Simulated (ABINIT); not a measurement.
An input for ABINIT 10.8.3 (B2O3 (Cmc2_1)):

```
acell 3*1.0 Angstrom
rprim 
  3.908652957500 -2.309224812200 0.000000000000
  3.908652957500 2.309224812200 0.000000000000
  0.000000000000 0.000000000000 4.133428500000
ntypat 2
znucl 5 8
natom 10
typat 1 1 1 1 2 2 2 2 2 2
xred 
  0.324448730000 0.005559930000 0.432205470000
  0.675551270000 0.994440070000 0.932205470000
  0.005559930000 0.324448730000 0.932205470000
  0.994440070000 0.675551270000 0.432205470000
  0.245118930000 0.754881070000 0.499814370000
  0.754881070000 0.245118930000 0.999814370000
  0.660523020000 0.921122190000 0.581586350000
  0.339476980000 0.078877810000 0.081586350000
  0.921122190000 0.660523020000 0.081586350000
  0.078877810000 0.339476980000 0.581586350000
pp_dirpath "pseudos"
pseudos "B.upf, O.upf"
ecut 36
ngkpt 3 3 2
nshiftk 1
shiftk 0 0 0
kptopt 1
chksymbreak 0
istwfk *1
occopt 1
irdwfk 1
optdriver 3
nband 91
ecuteps 2.52
inclvkb 2
awtr 1
symchi 1
indata_prefix "in"
outdata_prefix "out"
tmpdata_prefix "tmp"
```

```sh
OMP_NUM_THREADS=1 mpirun -n 4 abinit run.abi > log
```

Question: How long will it take on 4 MPI ranks of Arm Neoverse V2, shared host, and how much memory?

It took 33 s; on shared hardware allow 16 s to 66 s. Peak host memory was 1.1 GiB.

[Paths, hosts, dates, memory and timing lines, banners, echoed tables and standing remarks are left out of the program output.]

[Logs are printed without paths, hosts, clocks, repeated set-up lines and the standing remarks that a program may print on its own settings, such as how far it seeks lower states.]

[Runs of the session that timed out or met a known fault of the program may be left out.]

[Hosts, paths, dates, database ids (printed as entryN), source tags and the programs' standing remarks are cut or masked in the printed files.]

[G0W0 gaps are taken among the corrected bands and points alone; a level outside them can change the order at an edge.]

[Where the unnamed code stands beside ABINIT at settings called matched, ABINIT's density can come from a denser mesh and the files from another edition; pairs whose starting gaps differed by over 0.03 eV were left out, so agreement reads better than it is.]
